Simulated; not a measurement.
## LaIn3: spectral function in the small cell's zone

How much of the parent's band structure survives the superstructure in LaIn3? Spin–orbit coupling is left out of the bands unless a step names it.

Method: DFT, LDA+U, plane-wave PAW, default files, scalar-relativistic, in the first sound run; inputs show where later runs differ.

### 1. The structure

It takes space group Pm-3m (No. 221, cubic). Conventional cell: a = 4.774 Å, b = 4.774 Å, c = 4.774 Å, α = 90.00°, β = 90.00°, γ = 90.00°. Nearest to La lie 12 In at 3.38 Å. In has 8 In at 3.38 Å and 4 La at 3.38 Å nearest. Farther neighbours are not listed.

### 2. Unfolding onto the small cell

The supercell folds the bands of 4 small cells together. Projecting each state on the small cell's wave vectors undoes that and gives the initial-state part of what angle-resolved photoemission maps, without matrix elements.

input.yaml reads:

```yaml
crystal:
  lattice:
    - [4.77405039, 0.0, 0.0]
    - [0.0, 4.77405039, 0.0]
    - [0.0, 0.0, 4.77405039]
  atoms:
    - { symbol: La, position: [0.0, 0.0, 0.0] }
    - { symbol: In, position: [0.5, 0.5, 0.0] }
    - { symbol: In, position: [0.0, 0.5, 0.5] }
    - { symbol: In, position: [0.5, 0.0, 0.5] }
kpoints:
  mp_grid: { grid: [8, 8, 8] }
  band_path:
    path:
      - [[0.0, 0.0, 0.0], [0.0, 0.5, 0.0], [0.5, 0.5, 0.0], [0.0, 0.0, 0.0], [0.5, 0.5, 0.5], [0.0, 0.5, 0.0]]
      - [[0.5, 0.5, 0.5], [0.5, 0.5, 0.0]]
    npoints: 8
scf:
  occupations: { method: fermi_dirac, width: 0.05 }
  n_extra_bands: 10
hamiltonian:
  xc: lda
  pseudopotentials: { kind: paw }
  hubbard: [{ species: La, l: f, u_eff: 6 }]
output:
  forces: true
  stress: true
  dos:
    projected: true
    de: 0.05
    e_range: [-30, 12]
    nscf_kmesh: { grid: [10, 10, 10] }
  fatbands: true
  eigenstates:
    kpoints:
      - [0.0, 0.0, 0.0]
      - [0.0, 0.08333333, 0.0]
      - [0.0, 0.16666667, 0.0]
      - [0.0, 0.25, 0.0]
      - [0.0, 0.33333333, 0.0]
      - [0.0, 0.41666667, 0.0]
      # [... 44 more points ...]
      - [0.16666667, 0.0, 0.0]
      - [0.08333333, 0.0, 0.0]
    e_range: [-9.0, 4.0]
    unfold: { supercell_matrix: [[-1, 1, 1], [1, -1, 1], [1, 1, -1]] }
```

On the command line:

```bash
dft run input.yaml --threads 4 --pin off --max-ram 10240MiB --backend cpu --events-out ev --progress --plain --runs-dir out
```

Numbers of over 12 decimals in the logs are rounded to 6 here.

What it wrote:

```text
La: projections on atomic orbitals take those of the free atom [Kr 4d10] 4f0 5s2 5p6 5d1 6s2, of charge +0.00 (hamiltonian.pseudopotentials.projection_atoms); the dataset's partial waves leave at most 1.9e-5 of an orbital's norm unspanned inside its sphere
In: projections on atomic orbitals take those of the free atom [Kr] 4d10 5s2 5p1, of charge +0.00 (hamiltonian.pseudopotentials.projection_atoms); the dataset's partial waves leave at most 3.8e-6 of an orbital's norm unspanned inside its sphere
scf.n_extra_bands = 10 over 25 filled bands (N_el = 50.0): the run solves 35 bands
Engine: dft, x86_64-unknown-linux-gnu
Pseudopotentials: kind: paw
Pseudopotential: La, paw, valence charge 11, recommended cutoff 420 eV (normal), La.paw
Pseudopotential: In, paw, valence charge 13, recommended cutoff 420 eV (normal), In.paw
Functional definition: SPW92
  exchange = slater_x
  correlation = pw_c
Crystal: 4 atoms, lattice volume = 108.808 Å³
Basis set: ecut = 420 eV, 2103 PW (Γ)
Bands: 35, of which v1, the nominal top of the filled ones, is band 25 counted from 1 (24 counted from 0)
Symmetry: 48 space group operations
Space group: Pm-3m (ITA 221), of the structure as read, at distance tolerance 4.8e-5 Å
k-points: 35 of 512
Non-local potential: La, projectors of the file, l = 0: 3, l = 1: 2, l = 2: 2, l = 3: 3
Non-local potential: In, projectors of the file, l = 0: 2, l = 1: 2, l = 2: 2, l = 3: 2
PAW form: soft (Blöchl's): semilocal exchange-correlation on the pseudo side does not see the compensation charge
PAW frozen core: La, regenerated for the run's functional, and the local potential with it (the file was generated under x = pbe(κ = 0.804, μ = 0.219515), c = pbe(β = 0.066725))
PAW frozen core: In, regenerated for the run's functional, and the local potential with it (the file was generated under x = pbe(κ = 0.804, μ = 0.219515), c = pbe(β = 0.066725))
PAW one-centre angular grid: La, 590 points (default); XC on 64 Gauss nodes
PAW one-centre angular grid: In, 590 points (default); XC on 64 Gauss nodes
Initial density: superposition of atomic densities (chi_scale 0.1, normalization cell, long waves kept (reshape's long-wave potential 0.00 eV rms))
Initial wavefunctions: pseudopotential atomic-orbital guess
Functional: x = slater, c = lda
SCF iter   1: F=—  HF=-22451.097329 eV  |F-HF|=—  |Δ(HF+E_count)|=         —  Δρ=4.10e-2  dr2=5.35e0  ethr=3.10e-3  ⟨swp⟩=5.9  Hψ=4783  notcnv=0  defer=2
preconditioner: auto → Kerker (q_TF=auto, 2.397 Å⁻¹)  [metal: Δε(μ)=0.063 eV  Ē_g=13.300 eV  σ=0.050 eV  W_gap=0.30  n_scr=26 (ndim 8)  ℏωp=24.7 eV  f_vac=0.000  D(μ)=2.39/eV (n_scr^D=18)]
SCF iter   2: F=—  HF=-22449.891195 eV  |F-HF|=—  |Δ(HF+E_count)|=    1.21e0  Δρ=2.05e-2  dr2=1.50e0  ethr=3.10e-3  ⟨swp⟩=3.0  Hψ=2568  notcnv=0  defer=142
SCF iter   3: F=—  HF=-22449.479189 eV  |F-HF|=—  |Δ(HF+E_count)|=   4.12e-1  Δρ=5.82e-3  dr2=1.37e-1  ethr=3.00e-3  ⟨swp⟩=3.1  Hψ=1759  notcnv=0  defer=142
SCF iter   4: F=—  HF=-22449.440203 eV  |F-HF|=—  |Δ(HF+E_count)|=   3.90e-2  Δρ=1.43e-3  dr2=3.99e-3  ethr=2.73e-4  ⟨swp⟩=3.5  Hψ=2092  notcnv=0  defer=146
SCF iter   5: F=—  HF=-22449.439642 eV  |F-HF|=—  |Δ(HF+E_count)|=   5.61e-4  Δρ=4.16e-4  dr2=3.15e-4  ethr=7.97e-6  ⟨swp⟩=2.2  Hψ=1959  notcnv=0  defer=145
SCF iter   6: F=—  HF=-22449.439564 eV  |F-HF|=—  |Δ(HF+E_count)|=   7.81e-5  Δρ=9.17e-5  dr2=1.15e-5  ethr=6.31e-7  ⟨swp⟩=2.0  Hψ=1314  notcnv=0  defer=145
SCF iter   7: F=—  HF=-22449.439566 eV  |F-HF|=—  |Δ(HF+E_count)|=   2.25e-6  Δρ=1.77e-5  dr2=4.46e-7  ethr=2.30e-8  ⟨swp⟩=2.0  Hψ=1344  notcnv=0  defer=145
SCF iter   8: F=-22449.439566 eV  HF=-22449.439566 eV  |F-HF|=1.83e-9  |Δ(HF+E_count)|=   3.26e-8  Δρ=3.38e-6  dr2=1.47e-8  ethr=2.00e-10  ⟨swp⟩=12.3  Hψ=6595  notcnv=0
SCF 1 converged in 8 iterations: F = -22449.439566 eV  dr2 = 1.47e-8
  greatest PAW one-centre occupation: 0.982 electrons in one spin orbital (limit 2), on the In atom at site 1 (counted from 0), in its partial waves of l = 2
NSCF: frozen V_eff on 50 k-points
NSCF: frozen V_eff on 56 k-points
[...]
SCF converged after 8 iterations
Free energy (F): -22449.439566 eV
Harris-Foulkes:  -22449.439566 eV  (|F-HF|=1.83e-9)
Internal energy: -22449.426890 eV  (E = F + TS)
E sigma→0 (E₀):  -22449.433228 eV
Entropy (-TS):   -0.012676 eV (-3.169 meV/atom)
Fermi energy:    10.838947 eV
--- Per-component energies (eV) ---
  E_band       = -90.108768
  E_kinetic    = 922.148301
  E_local      = -3564.685345  (includes V_loc(G=0)·N_el)
  E_nonlocal   = 1203.351420
  E_hartree    = 1384.641314
  E_xc         = -781.646402
  E_vxc        = -453.823098  (∫ρ·V_xc dr)
  E_hubbard    = 0.137605  (on-site DFT+U / exact-exchange correction)
  E_vhub       = 0.137124  (the Hubbard potential's part of the band-sum identity)
  E_paw        = -17282.783305  (= ΣΔE_a)
  E_vpaw       = -966.514988  (= ΣTr[D̂ρ^β])
  E_aug_tail   = 0.000074  (compensation charges beyond the density's cutoff)
  E_ewald      = -4331.766877
  E_core_change = 1.176326  (= ΣΔE_core)
  E_smearing   = -0.012676  (= −TS)
  E_closure    = -0.000000  (closes the sum)
  Σ components = -22449.439566   (vs F -22449.439566, Δ=0.00e0)
--- Forces (eV/Å), atoms counted from 1 ---
  atom   1  La    -0.00000000     0.00000000     0.00000000
  atom   2  In     0.00000000     0.00000000     0.00000000
  atom   3  In     0.00000000     0.00000000     0.00000000
  atom   4  In    -0.00000000    -0.00000000    -0.00000000
  max |Σ_I F_I| component: 9.73e-29 eV/Å
--- Stress (GPa, compression-positive) ---
       -3.641333      -0.000000       0.000000
       -0.000000      -3.641333       0.000000
        0.000000       0.000000      -3.641333
  P = ⅓ Tr σ = -3.6413 GPa (-36.413 kbar)
--- Band table (eV; the first three rows and the last of 35) ---
  k-point 0: bands = [... 21 lower, 7.7050, 9.8422, 9.8422, 9.8422, 12.9447, 12.9447, 12.9447, 13.7896, ... 6 higher]
  k-point 1: bands = [... 21 lower, 7.7967, 9.7994, 9.7994, 10.1776, 12.5973, 12.5973, 12.6106, 12.9558, ... 6 higher]
  k-point 2: bands = [... 21 lower, 8.0701, 9.6654, 9.6654, 10.8969, 11.3679, 12.3684, 12.3684, 12.9833, ... 6 higher]
  k-point 34: bands = [... 21 lower, 5.8324, 7.6365, 9.5091, 9.5091, 9.5091, 14.0288, 14.0288, 14.2610, ... 6 higher]
Occupation matrices written to <dir>
```

The job ended after 6.4 s (4 threads of Intel Xeon Platinum 8488C (Sapphire Rapids), shared host; peak memory 0.6 GiB).

This step gave:

```yaml
free_energy: -22449.4396 eV
energy_at_zero_smearing: -22449.4332 eV
smearing_term_ts: 0.01268 eV
fermi_energy: 10.84 eV
symmetry_operations: 48
pressure: -3.641 GPa
zero_of_energy: Fermi level
share_of_occupied_states_in_no_projected_shell: 8.00e-4 of the occupied states in the window
dos_at_the_fermi_level: 1.728 states/eV/cell
```

A(k,E), total over k along the path and E. Zero: Fermi level.

Ten even steps from '0' (0.00 eV⁻¹) to '9' (1.50 eV⁻¹), each cell a mean:
```
211236922442224021245454201128
100101665423343212422113322005
322445643224440132220000343117
111566330122310011010000025553
000121020013100000020000111120
000020001020000000000000010220
000012002221000000011000020210
000003323544210000001000022222
000001579820001000003453458777
000000011110000000000324535310
000000000020000000000002013300
000000210002100000000110010133
000001441000000000000010020013
000003002100000000000000200000
000012000221100000000013100000
000030000023200000000353000000
000120000000000000001300100000
000200000001300000003000000000
000200000000140000022000000000
004100000000023000140000000000
043000000000003411410000000000
640000000000000466100000000000
```
Columns: k along the path (Å⁻¹) from 0 to 5.91 (not evenly spaced); rows upwards: E (eV) from -8.69 to 3.6.

The electronic bands at the labelled points (eV, zero at the Fermi level; # counts the bands kept):

| point | #3 | #4 | #5 | #6 | #7 | #8 | #9 | #10 |
| --- | --- | --- | --- | --- | --- | --- | --- | --- |
| Γ | -3.12 | -0.98 | -0.98 | -0.98 | 2.12 | 2.12 | 2.12 | 2.96 |
| halfway | -2.75 | -1.16 | -1.16 | 0.07 | 0.54 | 1.54 | 1.54 | 2.16 |
| X | -1.95 | -1.40 | -1.40 | -1.07 | 1.72 | 1.72 | 1.92 | 2.20 |
| halfway | -3.81 | -1.75 | -1.02 | 0.18 | 0.56 | 1.00 | 2.17 | 2.42 |
| M | -4.89 | -3.03 | -0.45 | -0.45 | 1.14 | 1.75 | 2.49 | 2.49 |
| halfway | -4.13 | -1.00 | -0.98 | -0.42 | 0.37 | 1.31 | 2.34 | 2.88 |
| Γ | -3.12 | -0.98 | -0.98 | -0.98 | 2.12 | 2.12 | 2.12 | 2.96 |
| halfway | -4.27 | -2.60 | -0.78 | -0.78 | 1.16 | 2.02 | 2.02 | 3.17 |
| R | -4.99 | -3.19 | -1.32 | -1.32 | -1.32 | 3.20 | 3.20 | 3.44 |
| halfway | -4.20 | -1.72 | -1.49 | -1.33 | 0.22 | 2.24 | 2.55 | 2.93 |
| X | -1.95 | -1.40 | -1.40 | -1.07 | 1.72 | 1.72 | 1.92 | 2.20 |
| jump to R | -4.99 | -3.19 | -1.32 | -1.32 | -1.32 | 3.20 | 3.20 | 3.44 |
| halfway | -4.94 | -2.32 | -1.56 | -0.96 | -0.96 | 2.87 | 3.05 | 3.45 |
| M | -4.89 | -3.03 | -0.45 | -0.45 | 1.14 | 1.75 | 2.49 | 2.49 |

Of the projections kept (La s, La d, La f, In s, In p, not projected), the largest for each band there; the rest of the weight can lie on other orbitals:

| point | #3 | #4 | #5 | #6 | #7 | #8 | #9 | #10 |
| --- | --- | --- | --- | --- | --- | --- | --- | --- |
| Γ | In s 0.59 | In p 0.95 | In p 0.95 | In p 0.95 | La d 0.96 | La d 0.96 | La d 0.96 | In p 0.63 |
| X | In s 0.96 | In p 0.57 | In p 0.57 | La d 0.67 | In p 0.88 | In p 0.88 | La d 0.46 | La d 0.97 |
| M | In s 0.68 | In p 0.62 | La d 0.59 | La d 0.59 | In p 0.61 | In p 0.91 | In p 0.56 | In p 0.56 |
| Γ | In s 0.59 | In p 0.95 | In p 0.95 | In p 0.95 | La d 0.96 | La d 0.96 | La d 0.96 | In p 0.63 |
| R | In s 0.66 | In p 0.98 | In p 0.92 | In p 0.92 | In p 0.92 | La d 0.99 | La d 0.99 | La s 0.97 |
| X | In s 0.96 | In p 0.57 | In p 0.57 | La d 0.67 | In p 0.88 | In p 0.88 | La d 0.46 | La d 0.97 |

Peaks of A(k,E) at the labelled points: for each region the eleven nearest the zero at most, each over 6 % of that point's highest, and the highest may be left out; weight and spread sum the levels within three half widths or 0.3 eV, so near peaks share levels. Peaks of the spectral function:

| point | weight on | E (eV) | A (1/eV) | weight near the peak | rms spread of levels (eV) |
| --- | --- | --- | --- | --- | --- |
| Γ | total | -8.49 | 1.804 | 0.852 | 0 |
| Γ | total | -0.99 | 0.272 | 0.126 | 0 |
| Γ | total | 2.11 | 1.271 | 0.591 | 0 |
| Γ | total | 2.97 | 0.44 | 0.344 | 0.171 |
| Γ | total | 3.31 | 0.525 | 0.42 | 0.214 |
| X | total | -3.13 | 1.396 | 0.653 | 0 |
| X | total | -0.99 | 2.048 | 0.958 | 0 |
| X | total | 2.11 | 1.795 | 0.803 | 0 |
| X | total | 2.97 | 2.318 | 1.552 | 0.167 |
| X | total | 3.29 | 1.821 | 1.86 | 0.225 |
| U | total | -4.13 | 0.832 | 0.416 | 0.062 |
| U | total | -0.99 | 2.854 | 1.328 | 0.01 |
| U | total | -0.43 | 0.97 | 0.366 | 0 |
| U | total | 0.35 | 0.204 | 0.06 | 0 |
| U | total | 1.31 | 0.21 | 0.076 | 0 |
| U | total | 2.35 | 0.764 | 0.315 | 0 |
| U | total | 2.87 | 1.026 | 0.581 | 0.191 |
| U | total | 3.45 | 0.946 | 0.495 | 0.078 |
| K | total | -4.13 | 0.832 | 0.416 | 0.062 |
| K | total | -0.99 | 2.854 | 1.328 | 0.01 |
| K | total | -0.43 | 0.97 | 0.366 | 0 |
| K | total | 0.35 | 0.204 | 0.06 | 0 |
| K | total | 1.31 | 0.21 | 0.076 | 0 |
| K | total | 2.35 | 0.764 | 0.315 | 0 |
| K | total | 2.87 | 1.026 | 0.581 | 0.191 |
| K | total | 3.45 | 0.946 | 0.495 | 0.078 |
| L | total | -4.99 | 1.595 | 0.75 | 0 |
| L | total | -3.19 | 0.552 | 0.25 | 0 |
| L | total | -1.31 | 1.592 | 0.75 | 0 |
| L | total | 3.21 | 1.225 | 0.75 | 0.109 |
| W | total | -6.29 | 0.274 | 0.124 | 0 |
| W | total | -1.95 | 1.22 | 0.499 | 0 |
| W | total | -1.39 | 2.162 | 1.354 | 0.155 |
| W | total | -1.09 | 1.341 | 1.354 | 0.155 |
| W | total | 1.73 | 1.538 | 0.821 | 0.085 |
| W | total | 2.61 | 0.872 | 0.472 | 0.172 |

The DOS has structure finer than the step of the table below, so its rows give means over 1 eV, whole bins alone (the curve runs from -18.2 to 4.08 eV). Peaks (eV: height): total -16.6: 45.2, -14.2: 108; In 5p -16.6: 1.77, -1.1: 3.04, 0.6: 1.57, 3.9: 1.48; In 5s -6.8: 0.671, -4.9: 1.86, 0.6: 0.585, 3.9: 0.494; La 5d -1.1: 1.90, 0.6: 0.857, 2.7: 2.61, 3.2: 2.24; La 6s -7.7: 0.112, -5.0: 0.0922, -2.2: 0.116, 3.8: 0.290.

The DOS by E, zero at the Fermi level; means over each step; 7 of 9 lines; values in states/eV/cell:

| E (eV) | total | In 5p | In 5s | La 5d | La 6s | La 6p | La 4f |
| --- | --- | --- | --- | --- | --- | --- | --- |
| -17 | 5.91 | 0.230 | 0.0403 | 0.00397 | 0.00443 | 0 | 9.6e-5 |
| -16 | 0.0912 | 0.00345 | 6.4e-5 | 3.5e-5 | 1.9e-5 | 0 | 0 |
| -15 | 0.406 | 6.7e-4 | 5.6e-4 | 6.7e-4 | 7.9e-5 | 4.6e-4 | 5.2e-5 |
| -14 | 29.6 | 0.0455 | 0.0162 | 0.0416 | 0.00849 | 0.132 | 0.00292 |
| -13 | 0 | 0 | 0 | 0 | 0 | 0 | 0 |
| -12 | 0 | 0 | 0 | 0 | 0 | 0 | 0 |
| -11 | 0 | 0 | 0 | 0 | 0 | 0 | 0 |
| -10 | 0 | 0 | 0 | 0 | 0 | 0 | 0 |
| -9 | 8.9e-4 | 4.1e-5 | 4.9e-4 | 0 | 3.5e-4 | 2.5e-6 | 0 |
| -8 | 0.361 | 0.0763 | 0.185 | 0.00298 | 0.0896 | 0.00645 | 3.1e-5 |
| -7 | 1.01 | 0.329 | 0.514 | 0.0521 | 0.0794 | 0.0341 | 2.8e-4 |
| -6 | 0.878 | 0.287 | 0.415 | 0.114 | 0.0400 | 0.0171 | 3.8e-4 |
| -5 | 1.94 | 0.463 | 1.10 | 0.260 | 0.0586 | 0.0445 | 0.00378 |
| -4 | 1.28 | 0.295 | 0.704 | 0.234 | 0.0107 | 0.0172 | 0.00511 |
| -3 | 0.631 | 0.169 | 0.302 | 0.135 | 0.0120 | 0.00389 | 0.00397 |
| -2 | 1.57 | 1.02 | 0.119 | 0.304 | 0.0833 | 0.0217 | 0.00730 |
| -1 | 3.27 | 1.94 | 0.0953 | 1.12 | 0.0196 | 0.0572 | 0.0138 |
| 0 | 1.81 | 0.877 | 0.245 | 0.606 | 0.0220 | 0.0111 | 0.0293 |
| 1 | 1.93 | 0.928 | 0.284 | 0.580 | 0.0300 | 0.0105 | 0.0582 |
| 2 | 3.05 | 1.14 | 0.358 | 1.26 | 0.0587 | 0.0112 | 0.152 |
| 3 | 3.81 | 1.00 | 0.374 | 1.95 | 0.0677 | 0.0104 | 0.285 |

Simulated valence spectra by photon energy, shown to 13 eV, since a deeper line would dwarf them at some energies; the 100 % can be that line's tail at the edge; this run's widths, added to any smearing of the DOS itself: Gaussian 0.45 eV, Lorentzian 0.2 eV plus 0.05 an eV of depth. Table of intensity by binding energy, zero at the Fermi level; values in % of the maximum within 13 eV:

| binding energy (eV) | 21.2 eV | 40.8 eV | 100 eV | 1486.7 eV | 5414.7 eV |
| --- | --- | --- | --- | --- | --- |
| -1.0 | 2.26 | 1.01 | 1.23 | 1.24 | 2.01 |
| -0.5 | 5.75 | 1.45 | 2.06 | 1.94 | 3.56 |
| 0.0 | 35.8 | 4.81 | 9.17 | 7.55 | 16.4 |
| 0.5 | 69.1 | 8.22 | 12.2 | 12.6 | 26.0 |
| 1.0 | 97.2 | 11.0 | 13.3 | 17.2 | 35.1 |
| 1.5 | 68.8 | 8.21 | 10.9 | 13.7 | 29.9 |
| 2.0 | 33.4 | 4.75 | 7.69 | 8.42 | 19.9 |
| 2.5 | 18.7 | 3.39 | 6.05 | 6.09 | 15.2 |
| 3.0 | 14.2 | 3.18 | 6.31 | 5.91 | 16.1 |
| 3.5 | 17.2 | 3.78 | 8.13 | 7.61 | 22.2 |
| 4.0 | 19.9 | 4.37 | 9.97 | 9.43 | 28.8 |
| 4.5 | 23.5 | 5.19 | 12.6 | 12.0 | 38.3 |
| 5.0 | 22.2 | 5.31 | 12.9 | 12.5 | 40.3 |
| 5.5 | 13.2 | 4.19 | 8.78 | 8.70 | 25.9 |
| 6.0 | 11.2 | 4.09 | 7.53 | 7.70 | 21.4 |
| 6.5 | 10.5 | 4.37 | 8.21 | 8.35 | 23.4 |
| 7.0 | 6.84 | 4.40 | 8.04 | 7.99 | 21.8 |
| 7.5 | 3.65 | 4.49 | 7.14 | 7.03 | 16.9 |
| 8.0 | 1.89 | 4.87 | 6.58 | 6.48 | 12.8 |
| 8.5 | 0.985 | 5.51 | 6.35 | 6.34 | 9.65 |
| 9.0 | 0.609 | 6.49 | 6.89 | 6.94 | 8.76 |
| 9.5 | 0.443 | 7.87 | 8.14 | 8.21 | 9.61 |
| 10.0 | 0.347 | 9.79 | 10.0 | 10.1 | 11.3 |
| 10.5 | 0.283 | 12.5 | 12.7 | 12.8 | 14.0 |
| 11.0 | 0.237 | 16.6 | 16.8 | 16.9 | 18.1 |
| 11.5 | - | 23.1 | 23.3 | 23.4 | 24.7 |
| 12.0 | - | 34.4 | 34.6 | 34.7 | 35.9 |
| 12.5 | - | 56.4 | 56.6 | 56.7 | 57.6 |

Maxima picked by a test of local sharpness, so broad peaks and shoulders can be missing; peaks within 0.45 eV of a curve's cut are left out. Valence peaks, by row:

| photon energy (eV) | binding energy (eV) | height (% of the maximum within 13 eV) | main shell | its share (%) |
| --- | --- | --- | --- | --- |
| 21.2 | 4.75 | 24.5 | La 5d | 83.69 |
| 21.2 | 1.1 | 100 | La 5d | 82.86 |
| 40.8 | 14.25 | 703.1 | In 4d | 99.77 |
| 40.8 | 4.8 | 5.517 | In 4d | 44.81 |
| 40.8 | 1.1 | 11.28 | La 5d | 69.63 |
| 100 | 16.5 | 77.49 | La 5p | 53.6 |
| 100 | 14.25 | 701 | In 4d | 99.57 |
| 100 | 6.7 | 8.337 | In 5s | 46.45 |
| 100 | 4.8 | 13.62 | In 5s | 59.57 |
| 100 | 1.1 | 13.56 | In 5p | 28.52 |
| 100 | 0.3 | 12.88 | La 4f | 45.04 |
| 1487 | 16.55 | 96.17 | La 5p | 64 |
| 1487 | 14.25 | 699.1 | In 4d | 99.47 |
| 1487 | 4.8 | 13.12 | In 5s | 51.82 |
| 1487 | 1.15 | 17.87 | La 5d | 50.13 |
| 5415 | 16.6 | 262 | La 5p | 87.18 |
| 5415 | 14.25 | 681 | In 4d | 98.08 |
| 5415 | 6.6 | 23.63 | In 5s | 64.62 |
| 5415 | 4.8 | 42.38 | In 5s | 75.12 |
| 5415 | 1.15 | 37 | In 5p | 51.67 |

Window up to 4.1 eV. Shell moments, by row:

| element | shell | occupied states an atom | centre of occupied part (eV) | rms width of occupied part (eV) | centre up to the window's top (eV) | rms width up to the window's top (eV) |
| --- | --- | --- | --- | --- | --- | --- |
| La | 6s | 0.4212 | -5.404 | 3.036 | -2.167 | 4.708 |
| La | 5p | 5.585 | -16.64 | 0.04174 | -16.64 | 0.04174 |
| La | 6p | 0.3417 | -7.838 | 5.395 | -6.757 | 5.967 |
| La | 5d | 2.674 | -2.323 | 2.436 | 0.7635 | 2.852 |
| La | 4f | 0.05354 | -2.437 | 3.333 | 3.146 | 1.551 |
| In | 5s | 1.211 | -4.959 | 2.267 | -2.962 | 3.814 |
| In | 5p | 1.799 | -3.215 | 3.687 | -0.9377 | 3.916 |
| In | 4d | 9.979 | -14.22 | 0.5449 | -14.2 | 0.8309 |

The broadened DOS, unweighted empty DOS by E, zero at the Fermi level; read off at these points:

E (eV), broadened DOS, unweighted empty DOS (states/eV/cell) and a bar:
```
    -0.93       0.00 
    -0.72       0.00 
    -0.62       0.00 
    -0.42       0.04 
    -0.33       0.10 #
    -0.12       0.39 ###
    -0.03       0.61 #####
     0.17       1.07 ########
     0.28       1.34 ##########
     0.47       1.97 ###############
     0.57       2.18 ################
     0.68       2.22 #################
     0.78       2.11 ################
     0.88       1.91 ##############
     1.07       1.63 ############
     1.18       1.62 ############
     1.38       1.88 ##############
     1.48       2.11 ################
     1.68       2.56 ###################
     1.77       2.75 #####################
     1.98       3.05 #######################
     2.08       3.16 ########################
     2.27       3.41 ##########################
     2.38       3.60 ###########################
     2.58       3.95 ##############################
     2.67       3.98 ##############################
     2.88       3.83 #############################
     2.98       3.77 ############################
     3.17       3.68 ############################
     3.27       3.58 ###########################
     3.48       3.43 ##########################
```

The spectra weight each projected shell by its atomic cross section (Dirac–Hartree–Slater) and angular factor, for unpolarised light with the analyser at 60° from the beam. Broadening, on top of any smearing of the DOS itself: a Gaussian of 0.45 eV and a Lorentzian of 0.2 eV plus 0.05 times the binding energy (full widths), Fermi edge at 300 K. Curves are cut 10 eV under the photon energy, above any shell that the free atom's threshold puts out of reach, or at the lower edge of the window: 11.2 eV at 21.2 eV, 18.2 eV at 40.8 eV, 18.2 eV at 100 eV, 18.2 eV at 1486.7 eV and 18.2 eV at 5414.7 eV. Dipole terms alone, which is rough above 3 keV; no background, satellites or final-state effects.

How the area divides among the shells (%):

| shell | 21.2 eV | 40.8 eV | 100 eV | 1486.7 eV | 5414.7 eV |
| --- | --- | --- | --- | --- | --- |
| La 5p | 0.0 | 3.7 | 5.9 | 8.3 | 23.7 |
| La 5d | 81.4 | 1.5 | 0.6 | 1.6 | 1.7 |
| In 5s | 0.2 | 0.2 | 2.2 | 1.8 | 6.4 |
| In 5p | 18.0 | 0.3 | 0.8 | 1.2 | 3.0 |
| In 4d | 0.0 | 94.2 | 89.3 | 86.9 | 64.8 |

(Continued in part 2 of 2.)

[Logs are printed without paths, hosts, clocks, repeated set-up lines and the standing remarks that a program may print on its own settings, such as how far it seeks lower states.]

[Hosts, paths, dates, database ids (printed as entryN), source tags and the programs' standing remarks are cut or masked in the printed files.]

[Maps of the electrostatic potential energy from the program leave out the sawtooth potential of an applied field or a dipole correction, so their vacuum need not be flat; work functions include it.]
